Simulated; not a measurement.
**The valence band of Pb2Bi2Te2S3 as photoemission sees it**

What would valence photoemission of Pb2Bi2Te2S3 look like, and what sets its shape?

Program: an electronic-structure code. Level of theory: DFT, r2SCAN, plane-wave PAW, default files, scalar-relativistic, in the first sound run; inputs show where later runs differ. Results are calculated unless marked as measured.

Report form: the programs' logs are mostly left out.

## 1. Set-up

Symmetry: P-3m1, No. 164, trigonal system. Conventional cell: a = 4.258 Å, b = 4.258 Å, c = 16.943 Å, α = 90.00°, β = 90.00°, γ = 120.00°. Bi has 3 S at 3.02 Å and 3 Te at 3.04 Å nearest. Nearest to Pb lie 6 S at 2.99 to 3.00 Å. Nearest to Te lie 3 Bi at 3.04 Å. Nearest to S lie 6 Pb at 3.00 Å. Nearest to S lie 3 Pb at 2.99 Å and 3 Bi at 3.02 Å. Farther neighbours and most contacts between anions are not listed.

## 2. The base run

First the ground state, then the DOS by atom and shell, which the cross sections turn into spectra. The DOS is taken on a denser mesh than the density.

Input file input.yaml:

```yaml
crystal:
  lattice:
    - [4.25788, 0.0, 0.0]
    - [-2.12894, 3.6874322463, 0.0]
    - [0.0, 0.0, 16.9431]
  atoms:
    - { symbol: Bi, position: [0.0, 0.0, 0.80523] }
    - { symbol: Bi, position: [0.0, 0.0, 0.19477] }
    - { symbol: Pb, position: [0.6666666667, 0.3333333333, 0.39877] }
    - { symbol: Pb, position: [0.3333333333, 0.6666666667, 0.60123] }
    - { symbol: Te, position: [0.6666666667, 0.3333333333, 0.0894] }
    - { symbol: Te, position: [0.3333333333, 0.6666666667, 0.9106] }
    - { symbol: S, position: [0.0, 0.0, 0.5] }
    - { symbol: S, position: [0.6666666667, 0.3333333333, 0.70183] }
    - { symbol: S, position: [0.3333333333, 0.6666666667, 0.29817] }
kpoints:
  mp_grid: { grid: [6, 6, 2] }
  band_path:
    path:
      - [[0.0, 0.0, 0.0], [0.5, 0.0, 0.0], [0.333333, 0.333333, 0.0], [0.0, 0.0, 0.0], [0.0, 0.0, 0.5], [0.5, 0.0, 0.5], [0.333333, 0.333333, 0.5], [0.0, 0.0, 0.5]]
      - [[0.5, 0.0, 0.5], [0.5, 0.0, 0.0]]
      - [[0.333333, 0.333333, 0.5], [0.333333, 0.333333, 0.0]]
    npoints: 10
scf:
  occupations: { method: fermi_dirac, width: 0.02 }
  n_extra_bands: 22
hamiltonian:
  xc: r2scan
  pseudopotentials: { kind: paw }
output:
  forces: true
  stress: true
  dos:
    projected: true
    de: 0.05
    e_range: [-30, 12]
    nscf_kmesh: { grid: [12, 12, 4] }
  fatbands: true
  write_density: true
  write_potential: true
  elf: true
  volumetric_format: npy
```

The run is started by

```console
dft run input.yaml --threads 4 --pin off --max-ram 12288MiB --backend cpu --events-out ev --progress --plain --runs-dir out
```

The job ended after 96 s (4 threads of Arm Neoverse V1, shared host; peak memory 2 GiB).

Numbers from this step:

```yaml
free_energy: -65375.2155 eV
fermi_energy: 8.498 eV
symmetry_operations: 12
pressure: 0.1414 GPa
gap_on_the_k_mesh: 0.6253 eV
zero_of_energy: valence-band maximum
share_of_occupied_states_in_no_projected_shell: 0.0034 of the occupied states in the window
gap_on_the_path: 0.6253 eV
least_direct_gap_on_the_path: 0.6253 eV
valence_top_on_path: 0 eV
```

Electronic bands along the path, in eV, zero at the valence-band maximum; v1 is the highest filled band, c1 the lowest empty one:

```
    point     v4     v3     v2     v1    c1    c2    c3    c4
        Γ  -0.92  -0.92  -0.86   0.00  0.62  1.48  1.61  1.61
  halfway  -1.50  -1.20  -0.80  -0.42  1.34  1.88  2.15  2.52
        M  -1.63  -1.56  -1.18  -0.63  1.35  1.91  2.04  2.45
  halfway  -1.50  -1.46  -1.08  -0.64  1.46  2.15  2.38  2.65
        K  -1.84  -0.89  -0.89  -0.88  1.91  1.91  2.25  3.49
  halfway  -1.31  -1.23  -0.70  -0.62  1.70  1.83  2.19  2.60
        Γ  -0.92  -0.92  -0.86   0.00  0.62  1.48  1.61  1.61
  halfway  -0.93  -0.93  -0.71  -0.12  0.77  1.38  1.65  1.65
        A  -0.93  -0.93  -0.56  -0.27  0.94  1.23  1.74  1.74
  halfway  -1.38  -1.21  -0.95  -0.60  1.56  1.84  2.31  2.45
        L  -1.72  -1.57  -1.36  -0.48  1.08  2.08  2.26  2.52
  halfway  -1.93  -1.32  -0.83  -0.80  1.80  1.96  2.37  2.58
        H  -1.34  -1.31  -1.22  -1.22  2.19  2.19  2.62  2.88
  halfway  -1.16  -1.06  -1.00  -0.76  2.00  2.05  2.12  2.18
        A  -0.93  -0.93  -0.56  -0.27  0.94  1.23  1.74  1.74
jump to L  -1.72  -1.57  -1.36  -0.48  1.08  2.08  2.26  2.52
  halfway  -1.78  -1.43  -1.25  -0.58  1.23  1.94  2.18  2.35
        M  -1.63  -1.56  -1.18  -0.63  1.35  1.91  2.04  2.45
jump to H  -1.34  -1.31  -1.22  -1.22  2.19  2.19  2.62  2.88
  halfway  -1.67  -1.03  -1.03  -1.01  2.03  2.03  2.38  3.19
        K  -1.84  -0.89  -0.89  -0.88  1.91  1.91  2.25  3.49
```

Of the projections kept (Bi s, Bi p, Pb s, Pb p, Te s, Te p, S s, S p, not projected), the largest for each band there; the rest of the weight can lie on other orbitals:

```csv
point,v4,v3,v2,v1,c1,c2,c3,c4
Γ,Te p 0.69,Te p 0.69,S p 0.43,Te p 0.48,Pb p 0.36,Bi p 0.40,Bi p 0.55,Bi p 0.55
M,S p 0.54,Te p 0.52,Te p 0.42,S p 0.51,Pb p 0.40,Bi p 0.47,Bi p 0.40,Pb p 0.47
K,Te p 0.42,S p 0.58,S p 0.58,S p 0.50,Bi p 0.42,Bi p 0.42,Pb p 0.43,Bi p 0.38
Γ,Te p 0.69,Te p 0.69,S p 0.43,Te p 0.48,Pb p 0.36,Bi p 0.40,Bi p 0.55,Bi p 0.55
A,Te p 0.69,Te p 0.69,S p 0.59,Te p 0.45,Pb p 0.32,Bi p 0.51,Bi p 0.65,Bi p 0.65
L,S p 0.34,S p 0.41,Te p 0.45,S p 0.46,Pb p 0.38,Bi p 0.41,Bi p 0.36,Pb p 0.38
```

The DOS has structure finer than the step of the table below, so its rows give means over 2 eV, whole bins alone (the curve runs from -25.4 to 7.64 eV). Peaks (eV: height): total -23.9: 200, -17.5: 110; S 3p -3.3: 4.17, -2.4: 4.57, -1.3: 4.01, -0.8: 3.51; Te 5p -1.3: 4.12, -1.0: 3.08, 2.2: 1.71; Bi 6p -3.3: 1.77, 1.8: 2.90, 2.2: 3.60, 4.2: 1.53; S 3s -12.8: 5.03, -12.5: 5.67.

The DOS by E, zero at the valence-band maximum; means over each step; 7 of 11 lines; values in states/eV/cell:

```csv
E (eV),total,S 3p,Te 5p,Bi 6p,S 3s,Pb 6s,Te 5s
-24,10.00,0.00284,0.00507,4.4e-4,0.00141,1.8e-5,0.00250
-22,0,0,0,0,0,0,0
-20,0,0,0,0,0,0,0
-18,10.00,0.0189,2.3e-5,0.00120,0.0260,4.3e-4,7.1e-6
-16,0,0,0,0,0,0,0
-14,1.30,0.0139,0.0210,0.0543,0.709,0.0710,0.0785
-12,3.70,0.0357,0.0776,0.190,1.65,0.0525,0.738
-10,1.86,0.0549,0.0660,0.0870,0.0507,0.0288,0.867
-8,2.08,0.334,0.00621,0.0176,0.157,1.40,0.0689
-6,0.219,0.0688,0.0240,0.0384,0.0145,0.0357,0.00265
-4,5.43,2.31,1.09,1.22,0.0346,0.0560,0.0566
-2,7.53,3.49,2.32,0.741,0.0581,0.167,0.0528
0,1.89,0.782,0.671,0.113,0.0121,0.135,0.0142
2,5.25,0.326,1.02,2.06,0.210,0.0270,0.0712
4,6.46,1.14,0.569,1.18,0.0426,0.0160,0.0336
6,3.51,0.260,0.0480,0.0928,0.00528,8.5e-4,0.00398
```

Simulated valence spectra by photon energy, shown to 13 eV, since a deeper line would dwarf them at some energies; the 100 % can be that line's tail at the edge; this run's widths, added to any smearing of the DOS itself: Gaussian 0.45 eV, Lorentzian 0.05 eV. The intensity by binding energy, zero at the valence-band maximum; values in % of the maximum within 13 eV:

```
binding energy (eV)  21.2 eV  60 eV  400 eV  1486.7 eV  5950 eV
               -1.0    0.367  0.539   0.360      0.341    0.343
               -0.5    0.635  0.782   0.605      0.550    0.557
                0.0     3.33   2.89    2.95       2.79     3.00
                0.5     43.9   38.8    41.5       35.0     36.5
                1.0     84.8   73.4    76.9       65.2     65.4
                1.5     95.3   82.8    84.3       70.9     68.7
                2.0     86.3   84.3    81.3       60.2     56.0
                2.5     99.0   99.5    92.8       64.8     60.7
                3.0     92.0   88.6    81.3       58.8     58.5
                3.5     96.5   89.2    80.9       61.0     63.6
                4.0     63.2   55.5    49.6       40.0     43.9
                4.5     47.9   39.7    35.1       30.3     35.0
                5.0     23.1   19.7    17.0       14.2     16.5
                5.5     2.37   2.50    1.90       1.66     1.91
                6.0    0.510  0.981   0.564      0.613    0.716
                6.5    0.562   1.39    1.19       1.37     1.82
                7.0     1.91   4.47    5.53       6.18     8.65
                7.5     5.36   9.55    12.8       14.6     22.4
                8.0     17.7   24.8    35.8       42.1     69.4
                8.5     11.0   14.4    20.1       23.7     40.1
                9.0     4.50   7.68    12.3       17.1     27.8
                9.5     8.07   12.8    22.1       31.6     51.5
               10.0     9.21   15.8    27.4       39.7     65.0
               10.5     5.95   11.6    19.2       27.9     45.2
               11.0    0.844   4.59    5.85       8.61     13.7
               11.5        -   25.6    38.6       53.1     81.7
               12.0        -   39.2    49.2       59.8     77.5
               12.5        -   88.6    87.3       88.7     80.3
```

Maxima picked by a test of local sharpness, so broad peaks and shoulders can be missing; peaks within 0.45 eV of a curve's cut are left out. Valence peaks, by row:

| photon energy (eV) | binding energy (eV) | height (% of the maximum within 13 eV) | main shell | its share (%) |
| --- | --- | --- | --- | --- |
| 21.2 | 10.14 | 9.57 | Bi 6s | 48.86 |
| 21.2 | 8.087 | 18.43 | Pb 6s | 50.35 |
| 21.2 | 3.337 | 100 | S 3p | 43.01 |
| 21.2 | 2.537 | 99.3 | S 3p | 48.38 |
| 21.2 | 1.387 | 96.48 | Te 5p | 48.05 |
| 60 | 23.84 | 12162 | Bi 5d | 99.99 |
| 60 | 17.44 | 9316 | Pb 5d | 99.95 |
| 60 | 12.69 | 100 | S 3s | 75.54 |
| 60 | 10.14 | 16.76 | Te 5s | 49.79 |
| 60 | 8.037 | 25.22 | S 3p | 46.81 |
| 60 | 3.337 | 94.01 | S 3p | 70.06 |
| 60 | 2.487 | 99.91 | S 3p | 73.96 |
| 60 | 1.487 | 82.92 | S 3p | 67.52 |
| 400 | 23.84 | 917.8 | Bi 5d | 99.92 |
| 400 | 17.44 | 835.4 | Pb 5d | 99.56 |
| 400 | 12.69 | 100 | S 3s | 90.39 |
| 400 | 11.79 | 52.77 | Te 5s | 38.41 |
| 400 | 10.14 | 29 | Te 5s | 60.45 |
| 400 | 8.037 | 36.41 | Pb 6s | 47.34 |
| 400 | 3.287 | 85.41 | S 3p | 71.07 |
| 400 | 2.487 | 93.15 | S 3p | 72.86 |
| 400 | 1.437 | 84.82 | S 3p | 60.31 |
| 1487 | 23.84 | 3207 | Bi 5d | 99.97 |
| 1487 | 17.44 | 2841 | Pb 5d | 99.89 |
| 1487 | 12.69 | 100 | S 3s | 81.02 |
| 1487 | 11.74 | 68.79 | Te 5s | 42.1 |
| 1487 | 10.14 | 42.01 | Te 5s | 58.45 |
| 1487 | 8.037 | 42.83 | Pb 6s | 71.25 |
| 1487 | 3.337 | 63.23 | Te 5p | 34.07 |
| 1487 | 2.487 | 65.03 | Te 5p | 38.87 |
| 1487 | 1.387 | 72.42 | Te 5p | 57.63 |
| 5950 | 23.84 | 2958 | Bi 5d | 99.97 |
| 5950 | 17.44 | 2546 | Pb 5d | 99.91 |
| 5950 | 12.74 | 88.51 | S 3s | 66.38 |
| 5950 | 11.69 | 100 | Te 5s | 44.79 |
| 5950 | 10.14 | 68.64 | Te 5s | 55.44 |
| 5950 | 8.037 | 70.83 | Pb 6s | 86.73 |
| 5950 | 3.387 | 65.07 | Bi 6p | 35.49 |
| 5950 | 2.537 | 60.99 | Te 5p | 42.21 |
| 5950 | 1.337 | 71.1 | Te 5p | 60.57 |

The intensity has structure finer than the step of the table below, so its rows give means over 2 eV, whole bins alone (the curve runs from -25.4 to 1.44 eV). Peaks (eV: height): S K-beta -2.5: 99.9; S K-beta, E along x -2.6: 101; S K-beta, E along y -2.6: 101; S K-beta, E along z -2.3: 101; S L2,3 -12.8: 99.2.

Shapes are the site's partial DOS without matrix elements, which overweights lines from ligand s bands. The intensity by emission energy less the core level's binding energy, zero at the valence-band maximum; means over each step; values in % of the unpolarised maximum:

```
emission energy less the core level's binding energy (eV)  S K-beta  S K-beta, E along x  S K-beta, E along y  S K-beta, E along z  S L2,3
                                                      -24     0.157                0.157                0.157                0.158  0.0412
                                                      -22     0.121                0.121                0.121                0.121  0.0129
                                                      -20     0.158                0.159                0.159                0.158  0.0220
                                                      -18     0.587                0.592                0.592                0.576   0.638
                                                      -16     0.352                0.353                0.353                0.350   0.129
                                                      -14     0.733                0.718                0.718                0.763    17.4
                                                      -12      1.49                 1.49                 1.49                 1.48    38.0
                                                      -10      2.80                 2.68                 2.68                 3.04    1.37
                                                       -8      9.25                 9.49                 9.49                 8.76    3.71
                                                       -6      7.85                 7.79                 7.79                 7.98   0.403
                                                       -4      60.0                 60.5                 60.5                 58.8   0.827
                                                       -2      88.3                 86.3                 86.3                 92.2    1.37
                                                        0      25.0                 26.2                 26.2                 22.7   0.257
```

Window up to 7.6 eV. Shell moments, by row:

| element | shell | occupied states an atom | centre of occupied part (eV) | rms width of occupied part (eV) | centre up to the window's top (eV) | rms width up to the window's top (eV) |
| --- | --- | --- | --- | --- | --- | --- |
| Bi | 6s | 1.967 | -10.08 | 3.319 | -9.912 | 3.615 |
| Bi | 6p | 2.457 | -4.34 | 3.213 | -0.1798 | 4.201 |
| Bi | 5d | 9.999 | -23.83 | 0.6446 | -23.83 | 0.6903 |
| Pb | 6s | 1.949 | -7.202 | 2.944 | -6.98 | 3.267 |
| Pb | 6p | 1.484 | -5.043 | 4.08 | 1.442 | 4.484 |
| Pb | 5d | 9.997 | -17.38 | 0.6965 | -17.37 | 0.7543 |
| Te | 5s | 1.881 | -10.33 | 2.408 | -9.61 | 3.81 |
| Te | 5p | 4.28 | -2.59 | 2.238 | -1.077 | 3.141 |
| S | 3s | 1.811 | -12.06 | 2.424 | -10.8 | 4.69 |
| S | 3p | 4.74 | -2.954 | 2.092 | -1.591 | 3.372 |

ELF in the ac plane at fractional y = 0.333, with atoms of Pb and Te and S within 0.2 Å of it. It is the smooth field of the valence electrons, not physical close to the nuclei.

Ten even steps from '0' (0.02) to '9' (0.82), each cell a mean:
```
35654200111001
78887631000025
77877631000035
45555320000013
33443211121111
22322247898753
31002699746997
31002699746998
12221247999853
23332111222101
22322100000001
56776410000013
46775212333212
11221244322443
10001343100243
23442224444432
57876311111112
34544210000002
22332110000001
33333334555443
43224676544577
63125763000257
52014776423578
10001357888763
```
Columns run along a (4.3 Å), rows up along c (16.9 Å). Atoms in or near the plane, at fractional coordinates: Pb at (0.67, 0.40), Te at (0.67, 0.09), S at (0.67, 0.70).

Valence density in the ac plane at fractional y = 0.333, with atoms of Pb and Te and S within 0.2 Å of it. It is the smooth field of the valence electrons, not physical close to the nuclei.

Values in e/Å³, 24 rows by 14 columns, each cell a mean:
```
 0  0  0  0  0  0  0  0  0  0  0  0  0  0
 0  0  0  0  0  0  0  0  0  0  0  0  0  0
 0  0  0  0  0  0  0  0  0  0  0  0  0  0
 0  0  0  0  0  0  0  0  0  0  0  0  0  0
 0  0  0  0  0  0  0  0  0  0  0  0  0  0
 0  0  0  0  0  0  0  0  0  0  0  0  0  0
 0  0  0  0  0  0  0  1  1  1  1  1  1  0
 0  0  0  0  0  0  0  1  1  1  1  1  1  0
 0  0  0  0  0  0  0  0  0  0  0  0  0  0
 0  0  0  0  0  0  0  0  0  0  0  0  0  0
 0  0  0  0  0  0  0  0  0  0  0  0  0  0
 0  0  0  0  0  0  0  0  0  0  0  0  0  0
 0  0  0  0  0  0  0  0  0  0  0  0  0  0
 0  0  0  0  0  0  0  1  3  4  3  2  1  0
 0  0  0  0  0  0  1  3  5  8  6  3  1  0
 0  0  0  0  0  0  0  1  1  2  1  1  0  0
 0  0  0  0  0  0  0  0  0  0  0  0  0  0
 0  0  0  0  0  0  0  0  0  0  0  0  0  0
 0  0  0  0  0  0  0  0  0  0  0  0  0  0
 0  0  0  0  0  0  0  0  0  0  0  0  0  0
 0  0  0  0  0  0  0  1  1  2  1  1  0  0
 0  0  0  0  0  0  1  3  8 13 10  4  1  0
 0  0  0  0  0  0  0  1  4  6  4  2  1  0
 0  0  0  0  0  0  0  0  0  0  0  0  0  0
```
Columns run along a (4.3 Å), rows up along c (16.9 Å). Atoms in or near the plane, at fractional coordinates: Pb at (0.67, 0.40), Te at (0.67, 0.09), S at (0.67, 0.70).

Electrostatic potential energy in the ac plane at fractional y = 0.333, with atoms of Pb and Te and S within 0.2 Å of it. With pseudopotentials it is smooth inside the atoms' cores, unlike the true potential.

Values in eV, 24 rows by 14 columns, each cell a mean:
```
 12  11  11  11  11  12  12  12  12  12  12  12  12  12
  9   8   6   7   8  10  12  12  13  13  13  12  12  11
  8   7   5   6   8  10  11  12  12  12  12  12  11  10
  8   7   6   6   8   9  11  12  12  12  12  12  11  10
  6   4   3   4   6   8  10  11  12  12  12  11  10   9
  9   7   7   7   8  10  10   9   6   3   5   8  10  10
 11  11  11  11  11  10   5 -13 -24 -23 -24 -18   1   9
 11  11  11  11  11  10   5 -14 -24 -23 -25 -18   1   9
  9   8   7   7   8  10  10   8   5   2   4   7  10  10
  7   5   4   5   6   9  10  11  12  12  12  11  11   9
  9   8   8   8   9  10  11  12  12  12  12  12  11  10
 11  10   9  10  11  11  11  11  11  11  11  11  11  11
 11  11  11  11  11  10   9   7   4   2   3   6   9  10
  9  11  12  11  10   6  -2 -20 -26 -26 -26 -23  -8   5
  8  11  11  11   9   4 -11 -28 -25 -19 -23 -28 -19   1
 10  11  11  11  11   9   5  -7 -15 -18 -16 -10   2   8
 11  10  10  10  11  11  11  10   9   8   9   9  10  11
 10  10   9   9  10  11  11  12  12  12  12  12  12  11
  8   6   5   6   7   9  10  11  12  12  12  11  11  10
  7   4   3   4   6   8  10  10  10   9   9  10  10   9
  9   9   8   9   9   8   5  -3  -4  -4  -4  -4   2   7
  9  11  11  11  10   5  -7  -1  12  13  12   4  -8   2
 11  12  12  12  11   8   0  -6   1   5   3  -4  -3   6
 12  13  13  13  12  12  10   8   5   4   4   7  10  11
```
Columns run along a (4.3 Å; values clipped at the 3rd and 97th percentile), rows up along c (16.9 Å). Atoms in or near the plane, at fractional coordinates: Pb at (0.67, 0.40), Te at (0.67, 0.09), S at (0.67, 0.70).

The spectra weight each projected shell by its atomic cross section (Dirac–Hartree–Slater) and angular factor, for unpolarised light with the analyser at 60° from the beam. Broadening, on top of any smearing of the DOS itself: a Gaussian of 0.45 eV and a Lorentzian of 0.05 eV plus 0 times the binding energy (full widths), Fermi edge at 20 K. Curves are cut 10 eV under the photon energy, above any shell that the free atom's threshold puts out of reach, or at the lower edge of the window: 11.2 eV at 21.2 eV, 25.4 eV at 60 eV, 25.4 eV at 400 eV, 25.4 eV at 1486.7 eV and 25.4 eV at 5950 eV. Dipole terms alone, which is rough above 3 keV; no background, satellites or final-state effects.

How the area divides among the shells (%):

```
shell  21.2 eV  60 eV  400 eV  1486.7 eV  5950 eV
Bi 6s      2.3    0.1     1.8        1.2      2.7
Bi 6p     16.8    0.3     1.2        1.0      2.0
Bi 5d      0.0   54.0    32.7       45.4     44.3
Pb 6s      2.9    0.1     1.5        1.1      2.3
Pb 6p      6.3    0.1     0.5        0.5      0.9
Pb 5d      0.0   41.9    30.1       40.8     38.7
Te 5s      0.2    0.2     3.3        1.8      3.0
Te 5p     31.0    0.3     4.8        3.1      3.3
 S 3s      0.0    0.9     8.7        3.1      2.4
 S 3p     40.6    2.1    15.5        2.0      0.4
```

At this level the gap is 0.63 eV on the path.

## 3. With spin–orbit coupling

This step: DFT, r2SCAN, plane-wave PAW, default files, with spin-orbit coupling.

Spin–orbit coupling splits and shifts levels of heavy atoms, so the bands are solved again with spinors.

Edit input.yaml of step 2 so:

```diff
@@ -25,6 +25,6 @@
   occupations: { method: fermi_dirac, width: 0.02 }
-  n_extra_bands: 22
+  n_extra_bands: 44
 hamiltonian:
   xc: r2scan
-  pseudopotentials: { kind: paw }
+  pseudopotentials: { kind: paw_fr }
 output:
@@ -37,6 +37,6 @@
     nscf_kmesh: { grid: [12, 12, 4] }
+    method: { smearing: { sigma: 0.08, scheme: gaussian } }
   fatbands: true
-  write_density: true
-  write_potential: true
-  elf: true
-  volumetric_format: npy
+magnetization:
+  noncollinear: true
+  spin_orbit: true
```

Elapsed: 23 min, on 4 threads; peak memory 6 GiB.

The run was cut off at the time limit after its SCF cycle had converged; no result of it is taken.

(Continued in part 2 of 2.)

[Logs are printed without paths, hosts, clocks, repeated set-up lines and the standing remarks that a program may print on its own settings, such as how far it seeks lower states.]

[Hosts, paths, dates, database ids (printed as entryN), source tags and the programs' standing remarks are cut or masked in the printed files.]

[Maps of the electrostatic potential energy from the program leave out the sawtooth potential of an applied field or a dipole correction, so their vacuum need not be flat; work functions include it.]

[Peak lists hold at most the 14 tallest peaks of each spectrum; further lines can be left out.]
